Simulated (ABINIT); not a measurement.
A series of runs on SiO2 (Stishovite).

```
Si O
1.0
     4.17730    0.00000    0.00000
     0.00000    4.17730    0.00000
     0.00000    0.00000    2.66520
Si O
2 4
Direct
  0.00000 0.00000 0.00000
  0.50000 0.50000 0.50000
  0.30590 0.30590 0.00000
  0.19410 0.80590 0.50000
  0.69410 0.69410 0.00000
  0.80590 0.19410 0.50000
```

The cell and positions come from the Crystallography Open Database and are kept as given unless a step says otherwise.

One G0W0 run on LDA (4×4×4 mesh, 115 bands, screening to 130.6 eV, Godby-Needs plasmon pole) corrected all points of the mesh. The rows give the highest filled level at some of them and its correction, each set counted from its own valence top. Program: ABINIT 10.8.3.

```csv
k point,LDA level (eV),correction (eV)
"(0.000, 0.000, 0.500)",-2.708,-0.325
"(0.250, 0.250, 0.500)",-1.859,-0.225
"(0.500, 0.000, 0.250)",-1.45,-0.175
"(0.500, 0.000, 0.000)",-1.081,-0.093
"(0.000, 0.000, 0.250)",-0.8064,-0.120
Γ,0,0.000
```

Q: Fit the values against the LDA level by a straight line and predict the withheld point, (0.500, 0.500, 0.250) (LDA level = -1.747). How good is the prediction?

Least squares: the means are x = -1.317 and y = -0.156 eV; Σ(x − x̄)(y − ȳ) = 0.5128 and Σ(x − x̄)² = 4.297, so the slope is 0.1194.

correction: 0.001 +0.1194 x eV, with an r.m.s. residual of 0.017 eV. It predicts -0.207 eV; the run gave -0.130 eV, a miss of +0.077 eV, 24 % of the range of the series. The form is too simple for this series.

A rigid shift has slope zero. Here the highest filled band is stretched by 11.9 %, and over these points the correction spans 0.32 eV.

Limits: not at the basis limit; coarse k mesh.

Wall times in the study that this comes from, which may hold more runs than are used here (ABINIT, LDA, SiO2, 6 atoms, cutoff 36 Ha), all on 4 MPI ranks of Arm Neoverse V2, shared host:

| run | k-mesh | bands | screening cutoff | frequencies | wall time |
| --- | --- | --- | --- | --- | --- |
| SCF | 6×6×8 | – | – | – | 30 s |
| states at fixed density | 4×4×4 | 123 | – | – | 1.8 min |
| screening | 4×4×4 | 115 | 4.8 Ha | plasmon pole | 67 s |
| G0W0 self-energy | 4×4×4 | 115 | 4.8 Ha | plasmon pole | 5.6 min |

Each time is that of one step. Some steps read the files of earlier runs, which need not all be listed here.

[Paths, hosts, dates, memory and timing lines, banners, echoed tables and standing remarks are left out of the program output.]

[Logs are printed without paths, hosts, clocks, repeated set-up lines and the standing remarks that a program may print on its own settings, such as how far it seeks lower states.]

[Runs of the session that timed out or met a known fault of the program may be left out.]

[Hosts, paths, dates, database ids (printed as entryN), source tags and the programs' standing remarks are cut or masked in the printed files.]

[G0W0 gaps are taken among the corrected bands and points alone; a level outside them can change the order at an edge.]

[Where the unnamed code stands beside ABINIT at settings called matched, ABINIT's density can come from a denser mesh and the files from another edition; pairs whose starting gaps differed by over 0.03 eV were left out, so agreement reads better than it is.]
